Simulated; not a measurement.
# V_Mg in MgF2 (P4_2/mnm), charge 0

Aim: the structure, spin and electronic states of V_Mg in MgF2 (P4_2/mnm) with charge 0. The model is a cell of 72 host atoms with 1 Mg taken out.

Program: an electronic-structure code. Level of theory: plane-wave PAW DFT, PBEsol and r2SCAN; relaxation and single points of a defect supercell. Results are calculated unless marked as measured.

This is a report of a sequence of runs, with most program output left out.

### 1. Starting point

The cell holds 71 atoms: 23 Mg and 48 F. Its edges and angles: a = 9.279 Å, b = 9.279 Å, c = 9.191 Å, α = 90.0°, β = 90.0°, γ = 90.0°. It derives from MgF2 (space group P4_2/mnm). Nearest the centre at fractional (0.500, 0.500, 0.667): F15 at 1.99 Å, F70 at 1.99 Å, F48 at 2.00 Å, F28 at 2.00 Å, F54 at 2.00 Å, F34 at 2.00 Å, Mg62 at 3.06 Å, Mg56 at 3.06 Å.

Known beforehand: the electronic dielectric constant, (2.03, 2.03, 2.06), and the static one, (5.73, 5.73, 4.84), from a response run on this crystal (DFPT, PBEsol) at that run's own cell.

The cell's shortest repeat is 9.2 Å.

### 2. Geometry, PBEsol

Random displacements of about 0.05 Å break the site symmetry at the start, so that the relaxation can reach a distorted minimum if there is one. Forces are taken at one point at (¼, ¼, ¼).

A first try with fixed occupations did not converge (80 cycles in all, 69 s). This run has a Fermi–Dirac width of 0.01 eV.

q0.relax_smeared/input.yaml

```yaml
crystal:
  lattice:
    - [9.27873723, 0.0, 0.0]
    - [0.0, 9.27873723, 0.0]
    - [0.0, 0.0, 9.19092355]
  atoms:
    - { symbol: Mg, position: [0.25, 0.25, 0.16666667] }
    - { symbol: Mg, position: [0.0, 0.0, 0.0] }
    - { symbol: F, position: [0.34826869, 0.34826869, 0.0] }
    - { symbol: F, position: [0.40173131, 0.09826869, 0.16666667] }
    - { symbol: F, position: [0.15173131, 0.15173131, 0.0] }
    - { symbol: F, position: [0.09826869, 0.40173131, 0.16666667] }
    - { symbol: Mg, position: [0.25, 0.25, 0.5] }
    - { symbol: Mg, position: [0.0, 0.0, 0.33333333] }
    - { symbol: F, position: [0.34826869, 0.34826869, 0.33333333] }
    - { symbol: F, position: [0.40173131, 0.09826869, 0.5] }
    - { symbol: F, position: [0.15173131, 0.15173131, 0.33333333] }
    - { symbol: F, position: [0.09826869, 0.40173131, 0.5] }
    - { symbol: Mg, position: [0.25, 0.25, 0.83333333] }
    - { symbol: Mg, position: [0.0, 0.0, 0.66666667] }
    - { symbol: F, position: [0.34826869, 0.34826869, 0.66666667] }
    - { symbol: F, position: [0.40173131, 0.09826869, 0.83333333] }
    - { symbol: F, position: [0.15173131, 0.15173131, 0.66666667] }
    - { symbol: F, position: [0.09826869, 0.40173131, 0.83333333] }
    - { symbol: Mg, position: [0.25, 0.75, 0.16666667] }
    - { symbol: Mg, position: [0.0, 0.5, 0.0] }
    - { symbol: F, position: [0.34826869, 0.84826869, 0.0] }
    - { symbol: F, position: [0.40173131, 0.59826869, 0.16666667] }
    - { symbol: F, position: [0.15173131, 0.65173131, 0.0] }
    - { symbol: F, position: [0.09826869, 0.90173131, 0.16666667] }
    - { symbol: Mg, position: [0.25, 0.75, 0.5] }
    - { symbol: Mg, position: [0.0, 0.5, 0.33333333] }
    - { symbol: F, position: [0.34826869, 0.84826869, 0.33333333] }
    - { symbol: F, position: [0.40173131, 0.59826869, 0.5] }
    - { symbol: F, position: [0.15173131, 0.65173131, 0.33333333] }
    - { symbol: F, position: [0.09826869, 0.90173131, 0.5] }
    - { symbol: Mg, position: [0.25, 0.75, 0.83333333] }
    - { symbol: Mg, position: [0.0, 0.5, 0.66666667] }
    - { symbol: F, position: [0.34826869, 0.84826869, 0.66666667] }
    - { symbol: F, position: [0.40173131, 0.59826869, 0.83333333] }
    - { symbol: F, position: [0.15173131, 0.65173131, 0.66666667] }
    - { symbol: F, position: [0.09826869, 0.90173131, 0.83333333] }
    - { symbol: Mg, position: [0.75, 0.25, 0.16666667] }
    - { symbol: Mg, position: [0.5, 0.0, 0.0] }
    - { symbol: F, position: [0.84826869, 0.34826869, 0.0] }
    - { symbol: F, position: [0.90173131, 0.09826869, 0.16666667] }
    - { symbol: F, position: [0.65173131, 0.15173131, 0.0] }
    - { symbol: F, position: [0.59826869, 0.40173131, 0.16666667] }
    - { symbol: Mg, position: [0.75, 0.25, 0.5] }
    - { symbol: Mg, position: [0.5, 0.0, 0.33333333] }
    - { symbol: F, position: [0.84826869, 0.34826869, 0.33333333] }
    - { symbol: F, position: [0.90173131, 0.09826869, 0.5] }
    - { symbol: F, position: [0.65173131, 0.15173131, 0.33333333] }
    - { symbol: F, position: [0.59826869, 0.40173131, 0.5] }
    - { symbol: Mg, position: [0.75, 0.25, 0.83333333] }
    - { symbol: Mg, position: [0.5, 0.0, 0.66666667] }
    - { symbol: F, position: [0.84826869, 0.34826869, 0.66666667] }
    - { symbol: F, position: [0.90173131, 0.09826869, 0.83333333] }
    - { symbol: F, position: [0.65173131, 0.15173131, 0.66666667] }
    - { symbol: F, position: [0.59826869, 0.40173131, 0.83333333] }
    - { symbol: Mg, position: [0.75, 0.75, 0.16666667] }
    - { symbol: Mg, position: [0.5, 0.5, 0.0] }
    - { symbol: F, position: [0.84826869, 0.84826869, 0.0] }
    - { symbol: F, position: [0.90173131, 0.59826869, 0.16666667] }
    - { symbol: F, position: [0.65173131, 0.65173131, 0.0] }
    - { symbol: F, position: [0.59826869, 0.90173131, 0.16666667] }
    - { symbol: Mg, position: [0.75, 0.75, 0.5] }
    - { symbol: Mg, position: [0.5, 0.5, 0.33333333] }
    - { symbol: F, position: [0.84826869, 0.84826869, 0.33333333] }
    - { symbol: F, position: [0.90173131, 0.59826869, 0.5] }
    - { symbol: F, position: [0.65173131, 0.65173131, 0.33333333] }
    - { symbol: F, position: [0.59826869, 0.90173131, 0.5] }
    - { symbol: Mg, position: [0.75, 0.75, 0.83333333] }
    - { symbol: F, position: [0.84826869, 0.84826869, 0.66666667] }
    - { symbol: F, position: [0.90173131, 0.59826869, 0.83333333] }
    - { symbol: F, position: [0.65173131, 0.65173131, 0.66666667] }
    - { symbol: F, position: [0.59826869, 0.90173131, 0.83333333] }
  host:
    repeats: [2, 2, 3]
    atoms:
      - { symbol: Mg, position: [0.5, 0.5, 0.5] }
      - { symbol: Mg, position: [0.0, 0.0, 0.0] }
      - { symbol: F, position: [0.69653738, 0.69653738, 0.0] }
      - { symbol: F, position: [0.80346262, 0.19653738, 0.5] }
      - { symbol: F, position: [0.30346262, 0.30346262, 0.0] }
      - { symbol: F, position: [0.19653738, 0.80346262, 0.5] }
basis:
  ecutwfc: 420
  xc_grid: 2
hamiltonian:
  xc: pbesol
  pseudopotentials: { kind: paw, paw: { folder: soft_1 }, xc_functional: pbe }
kpoints:
  mp_grid: { grid: [1, 1, 1], shift: [0.25, 0.25, 0.25] }
scf:
  occupations: { method: fermi_dirac, width: 0.01 }
  max_iter: 80
output:
  forces: true
  charged_corrections:
    epsilon: [2.03, 2.03, 2.06]
    static_epsilon: [5.73, 5.73, 4.84]
    defect_position: [0.5, 0.5, 0.666667]
relax:
  f_tol: 0.02
  max_steps: 80
  random_displacement: { amplitude: 0.05, seed: 6145 }
checkpoint:
  write: "../q0.relax_smeared.run"
  compress: false
  write_wavefunctions: true
  write_every: 100000
```

Started as:

```sh
$ dft run input.yaml --threads 4 --pin off --max-ram 15073MiB --backend cpu --events-out ev --progress --plain --runs-dir out
```

Wall time 2.5 min (4 threads of Arm Neoverse V1, shared host); peak memory 1.8 GiB; 9.4 min of CPU time.

Relaxation path:

```csv
step,energy less that of the first step (eV),largest force component (eV/Å)
1,0.0000,1.4146
2,-0.5420,1.0808
3,-1.1264,0.1086
4,-1.1346,0.0263
5,-1.1355,0.0114
```

The atoms that moved most (Å, from the sites as typed, ahead of the random displacement, the mean shift of all atoms taken out):

| atom | dx | dy | dz | length |
| --- | --- | --- | --- | --- |
| F48 | 0.079 | -0.069 | -0.172 | 0.202 |
| F34 | -0.078 | 0.070 | 0.172 | 0.201 |
| F28 | -0.067 | 0.081 | -0.171 | 0.201 |
| F54 | 0.068 | -0.080 | 0.171 | 0.201 |
| F21 | -0.033 | 0.043 | 0.011 | 0.055 |
| F47 | 0.033 | -0.043 | -0.011 | 0.055 |
| F39 | 0.043 | -0.033 | 0.011 | 0.055 |
| F29 | -0.043 | 0.033 | -0.011 | 0.055 |

The largest force component ends at 0.0114 eV/Å, within the tolerance of 0.02 eV/Å. The energy fell by 1.14 eV, counted from the randomly displaced start.

Neighbours of the ideal centre at the end:

| atom | distance (Å) |
| --- | --- |
| F15 | 2.030 |
| F70 | 2.033 |
| F54 | 2.196 |
| F34 | 2.202 |
| F48 | 2.202 |
| F28 | 2.206 |
| Mg56 | 3.029 |
| Mg62 | 3.036 |

### 3. Levels and charges at this geometry

Defect states can disperse in a cell of this size, so the energy is taken again at a 2×2×2 shifted mesh, on the relaxed structure. This run also reports how far each state near the gap is spread.

The sampling is now a 2×2×2 shifted mesh.

q0.point/input.yaml

```yaml
crystal:
  checkpoint: "../q0.relax_smeared.run"
  host: checkpoint
basis:
  ecutwfc: 420
  xc_grid: 2
hamiltonian:
  xc: pbesol
  pseudopotentials: { kind: paw, paw: { folder: soft_1 }, xc_functional: pbe }
kpoints:
  mp_grid: { grid: [2, 2, 2], shift: [0.5, 0.5, 0.5] }
scf:
  occupations: { method: fermi_dirac, width: 0.01 }
  max_iter: 80
output:
  forces: true
  eigenvalues: true
  charged_corrections:
    epsilon: [2.03, 2.03, 2.06]
    static_epsilon: [5.73, 5.73, 4.84]
    defect_position: [0.5, 0.5, 0.666667]
  eigenstates: { localisation: true }
  populations: true
  band_densities: [{ bands: [v1, v1] }, { bands: [c1, c1] }]
  write_density: true
  write_potential: true
  volumetric_format: npy
  elf: true
checkpoint:
  read: "../q0.relax_smeared.run"
  write: "../q0.point.run"
  compress: false
  write_wavefunctions: false
  write_every: 100000
```

The job ended after 2.5 min (4 threads; peak memory 4.8 GiB; 9.7 min of CPU time).

Under PBEsol at a 2×2×2 shifted mesh the largest force component on this structure is 0.02 eV/Å.

States next to the filling edge at the first k-point, on the run's own zero (eigenstates.tsv). The participation number counts the atoms that a state is spread over, of 71; bands count from 0.

| spin | band | energy (eV) | occupation | participation | largest share on | share |
| --- | --- | --- | --- | --- | --- | --- |
| both | 278 | 1.699 | 2.00 | 14.2 | F48 | 0.12 |
| both | 279 | 1.766 | 2.00 | 10.5 | F15 | 0.15 |
| both | 280 | 1.777 | 1.99 | 9.2 | F34 | 0.16 |
| both | 281 | 1.783 | 1.98 | 8.5 | F70 | 0.21 |
| both | 282 | 1.816 | 1.57 | 9.6 | F15 | 0.14 |
| both | 283 | 1.845 | 0.35 | 17.5 | F28 | 0.10 |
| both | 284 | 9.480 | 0.00 | 68.2 | F24 | 0.02 |
| both | 285 | 10.650 | 0.00 | 55.0 | F21 | 0.02 |
| both | 286 | 10.735 | 0.00 | 53.6 | F3 | 0.03 |
| both | 287 | 10.832 | 0.00 | 53.2 | F11 | 0.04 |
| both | 288 | 11.722 | 0.00 | 60.2 | F22 | 0.03 |

Löwdin populations of the atoms near the centre, and their excess over far atoms of the same element, which can also hold differences between inequivalent host sites (the log counts sites from 0):

| atom | distance from the centre (Å) | electrons | excess |
| --- | --- | --- | --- |
| F15 | 2.03 | 7.620 | -0.144 |
| F70 | 2.03 | 7.620 | -0.144 |
| F54 | 2.20 | 7.631 | -0.133 |
| F34 | 2.20 | 7.631 | -0.133 |
| F48 | 2.20 | 7.631 | -0.133 |
| F28 | 2.21 | 7.631 | -0.133 |
| Mg56 | 3.03 | 8.338 | -0.006 |
| Mg62 | 3.04 | 8.338 | -0.006 |

ELF in the ab plane at fractional z = 0.667, through the centre, with atoms of Mg and F within 0.45 Å of it. It is the smooth field of the valence electrons, not physical close to the nuclei.

Ten even steps from '0' (0.00) to '9' (0.82), each cell a mean:
```
33000002441133300000133113
20000027997212100002689721
00000059989710000004998972
00000059879830000004987983
00000038999720000002799972
01355213676300025531267630
04899830121000379984112100
16987972000001598798200000
16987972000001699897200000
02799851000000489985100000
32256520000000146652000013
13101000000000001100000023
33000001332100000000133113
21000025898510000001588721
00000048999820000004899972
00000059879830000004987994
00000038989720000002799983
00244214786300024421378741
03799731221000379983012100
16988971000000599897200000
06987972000000598798200000
02799961000000179997100000
32267520000133216763000013
13101000000221310110000023
```
Columns run along a (9.3 Å), rows up along b (9.3 Å). Atoms in or near the plane, at fractional coordinates: Mg at (0.00, 0.00), F at (0.35, 0.35), F at (0.15, 0.15), Mg at (0.00, 0.50), F at (0.35, 0.85), F at (0.15, 0.66), Mg at (0.50, 0.00), F at (0.85, 0.35), F at (0.65, 0.15), F at (0.85, 0.85), F at (0.65, 0.66).

Electrostatic potential energy in the ab plane at fractional z = 0.667, through the centre, with atoms of Mg and F within 0.45 Å of it. With pseudopotentials it is smooth inside the atoms' cores, unlike the true potential.

Ten even steps from '0' (-45 eV) to '9' (13 eV), each cell a mean:
```
01689999998400168999999840
46889999768754688999987775
88899996214888889999721388
99999995103899999999610279
99999997436999999999843599
99999988889999999999888999
99855789999999996578999999
99511489999999962138999999
88511489999999972138999998
67755899999999996579999887
03789999999999999999999861
00689999999999999999999730
01689999999999999999999840
46889999889999999999987775
88899997325999999999832478
99999995103899999999710279
99999997325999999999832489
99999998889999999998888999
99965789999999997678999999
99621489999999972138999999
88510389999988861038999998
67754799998876774469999887
13789999998511378999999861
00589999997300068999998730
```
Columns run along a (9.3 Å; values clipped at the 3rd and 97th percentile), rows up along b (9.3 Å). Atoms in or near the plane, at fractional coordinates: Mg at (0.00, 0.00), F at (0.35, 0.35), F at (0.15, 0.15), Mg at (0.00, 0.50), F at (0.35, 0.85), F at (0.15, 0.66), Mg at (0.50, 0.00), F at (0.85, 0.35), F at (0.65, 0.15), F at (0.85, 0.85), F at (0.65, 0.66).

Valence density in the ab plane at fractional z = 0.667, through the centre, with atoms of Mg and F within 0.45 Å of it. It is the smooth field of the valence electrons, not physical close to the nuclei.

Ten steps, logarithmic in the rise over the least value, from '0' (0 e/Å³) to '9' (23 e/Å³), each cell a mean:
```
86100000111378610000001137
31000002343123100000133322
00000014675210000001367531
00000014786300000001478631
00000013564200000001356520
00111111221000001111122210
01245310000000024542000000
01578520000000147863100000
02578520000000147863000000
11355310000000024531000001
74121100000000001110000026
97200000000000000000000048
86100000000000000000001137
42000001332000000000133323
00000013675200000001367531
00000014786200000001478731
00000013664200000001356520
00011111232000001111123210
00244310000000024431000000
01477520000000147763000000
02578620000000147863000000
11355310000011135542000001
64122100000256412210000025
97200000000499710000000049
```
Columns run along a (9.3 Å), rows up along b (9.3 Å). Atoms in or near the plane, at fractional coordinates: Mg at (0.00, 0.00), F at (0.35, 0.35), F at (0.15, 0.15), Mg at (0.00, 0.50), F at (0.35, 0.85), F at (0.15, 0.66), Mg at (0.50, 0.00), F at (0.85, 0.35), F at (0.65, 0.15), F at (0.85, 0.85), F at (0.65, 0.66).

### 4. Levels and charges at this geometry, r2SCAN

r2SCAN on the same structure is run to see how far the result rests on the functional, though not on the errors that semilocal functionals share; the sampling changes too, to one point at (¼, ¼, ¼), so differences hold both changes. This run also reports how far each state near the gap is spread.

The sampling is now one point at (¼, ¼, ¼).

q0.r2scan/input.yaml

```yaml
crystal:
  checkpoint: "../q0.relax_smeared.run"
  host: checkpoint
basis:
  ecutwfc: 500
  xc_grid: 2
hamiltonian:
  xc: r2scan
  pseudopotentials: { kind: paw, paw: { folder: soft_1 } }
kpoints:
  mp_grid: { grid: [1, 1, 1], shift: [0.25, 0.25, 0.25] }
scf:
  occupations: { method: fermi_dirac, width: 0.01 }
  max_iter: 80
output:
  forces: true
  eigenvalues: true
  charged_corrections:
    epsilon: [2.03, 2.03, 2.06]
    static_epsilon: [5.73, 5.73, 4.84]
    defect_position: [0.5, 0.5, 0.666667]
  eigenstates: { localisation: true }
  populations: true
  band_densities: [{ bands: [v1, v1] }, { bands: [c1, c1] }]
  write_density: true
  write_potential: true
  volumetric_format: npy
checkpoint:
  write: "../q0.r2scan.run"
  compress: false
  write_wavefunctions: false
  write_every: 100000
```

It took 78 s on 4 threads; peak memory 2.1 GiB; 5.1 min of CPU time.

Under r2SCAN at one point at (¼, ¼, ¼) the largest force component on this structure is 0.02 eV/Å.

Electrostatic potential energy in the ab plane at fractional z = 0.667, through the centre, with atoms of Mg and F within 0.45 Å of it. With pseudopotentials it is smooth inside the atoms' cores, unlike the true potential.

Ten even steps from '0' (-45 eV) to '9' (13 eV), each cell a mean:
```
01689999998400168999999840
46889999768754688999987875
88899997214888889999731488
99999995103899999999610279
99999997436999999999843599
99999888889999999998888999
99865789999999996578999999
99511489999999972138999999
88511499999999972138999998
67755899999999996579999887
03789999999999999999999851
00689999999999999999998730
01689999999999999999999840
46889999889999999999987775
88899997325999999999832478
99999995103899999999710279
99999997325999999999842489
99999988889999999998888999
99965789999999997678899999
99621489999999972138999999
88510389999988861038999998
67754799998876774469999887
13789999998511378999999861
00589999987300068999998730
```
Columns run along a (9.3 Å; values clipped at the 3rd and 97th percentile), rows up along b (9.3 Å). Atoms in or near the plane, at fractional coordinates: Mg at (0.00, 0.00), F at (0.35, 0.35), F at (0.15, 0.15), Mg at (0.00, 0.50), F at (0.35, 0.85), F at (0.15, 0.66), Mg at (0.50, 0.00), F at (0.85, 0.35), F at (0.65, 0.15), F at (0.85, 0.85), F at (0.65, 0.66).

### 5. What came out

* charge: 0
* total moment: none, the run has no spin polarisation
* energy over the lowest state of this charge, uncorrected: 0.14 eV
* energy gained in the first finished relaxation of this state as set up: 1.14 eV, from the randomly displaced start
* largest displacement from the ideal sites (PBEsol): 0.20 Å
* atoms nearest to the centre (PBEsol): F 2.03, F 2.03, F 2.20, F 2.20, F 2.20, F 2.21 Å
* states at the filling edge (PBEsol, 2×2×2 shifted mesh): filled in part
* states at the filling edge (r2SCAN, one point at (¼, ¼, ¼)): filled in part

**Reading.** At charge 0 the cell relaxes by 1.14 eV from its start (a figure that depends in part on that start) in its first finished relaxation; after the last one (PBEsol) atoms stand up to 0.20 Å from the ideal sites. place-levels (PBEsol) holds charge 0 at 2 μB (lowest) and 0 μB (0.14 eV over the lowest), and puts (+1/0) at 0.00 eV (with band filling) and (0/−1) at 0.50 eV above the valence top, with a gap of 6.89 eV. Another run of this charge, with another spin or start, lies 0.14 eV lower under PBEsol at a 2×2×2 shifted mesh, a margin that sampling or further relaxation can turn. The energy fell by 1.136 eV from the randomly displaced start; against the sites as typed, F48 ends farthest off, by 0.20 Å, once the mean shift is taken out. Under PBEsol at a 2×2×2 shifted mesh, some levels at the filling edge are filled in part, under a smearing of 0.01 eV. Under r2SCAN at one point at (¼, ¼, ¼), some levels at the filling edge are filled in part, under a smearing of 0.01 eV. Fixed occupations did not converge here, and a width of 0.01 eV did. Keep in mind (PBEsol results): PBEsol makes the gap too small and tends to spread out bound carriers.

[Logs are printed without paths, hosts, clocks, repeated set-up lines and the standing remarks that a program may print on its own settings, such as how far it seeks lower states.]

[Hosts, paths, dates, database ids (printed as entryN), source tags and the programs' standing remarks are cut or masked in the printed files.]

[A defect's name tells the site on which it was built; relaxed atoms can leave that site.]

[For some hosts the program warned that the k-mesh of the response run may be too coarse for force constants and the static dielectric constant; such warnings are not shown here.]
